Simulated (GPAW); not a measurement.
# Calculated records

```cif
data_gan
_symmetry_space_group_name_H-M 'P6_3mc'
_symmetry_Int_Tables_number 186
_cell_length_a 3.1800
_cell_length_b 3.1800
_cell_length_c 5.1660
_cell_angle_alpha 90.000
_cell_angle_beta 90.000
_cell_angle_gamma 120.000
_cell_volume 45.24
loop_
_atom_site_label
_atom_site_type_symbol
_atom_site_symmetry_multiplicity
_atom_site_Wyckoff_symbol
_atom_site_fract_x
_atom_site_fract_y
_atom_site_fract_z
_atom_site_occupancy
Ga1 Ga 2 b 0.66667 0.33333 0.50000 1
N1 N 2 b 0.66667 0.33333 0.87500 1
_calc_subject 'How GaN absorbs and reflects light'
_calc_method 'DFT, PBE, plane-wave PAW (GPAW data sets), scalar-relativistic, RPA, optical limit (and 1 further level or step)'
_calc_program 'GPAW 26.7.0'
_calc_settings_of_one_run 'response mesh 12×12×7, line width 0.12 eV, local field cutoff 70 eV, cutoff 550 eV, RPA kernel'
_calc_cost '2 runs, 2.3 min in all on 1 thread of Arm Neoverse V1, shared host (the runs of this entry)'
_calc_notes 'The database entry behind the starting cell differs from later determinations by our own check (about 0.3 % short, ideal inner coordinate). Excitons and phonon-assisted transitions are missing; PBE gaps are as a rule too small, which pulls the onset down and ε∞ up. Distinct maxima of Im ε, read by a parabola through the highest points, lie at 6.02 eV (6.6), 6.41 eV (6.9), 7.21 eV (6.8) and 8.11 eV (7.4) for E ∥ x.'
_calc_electronic_dielectric_constant_eps_infinity_mean_over_x_y_and_z_by_symmetry_where_fewer_were_run_rpa '5.50'
_calc_main_peak_of_im_epsilon_first_axis '8.11 eV'
```

[Machine, clock and banner lines and Python warnings are left out of the logs.]

[Logs are printed without paths, hosts, clocks, repeated set-up lines and the standing remarks that a program may print on its own settings, such as how far it seeks lower states.]

[Hosts, paths, dates, database ids (printed as entryN), source tags and the programs' standing remarks are cut or masked in the printed files.]
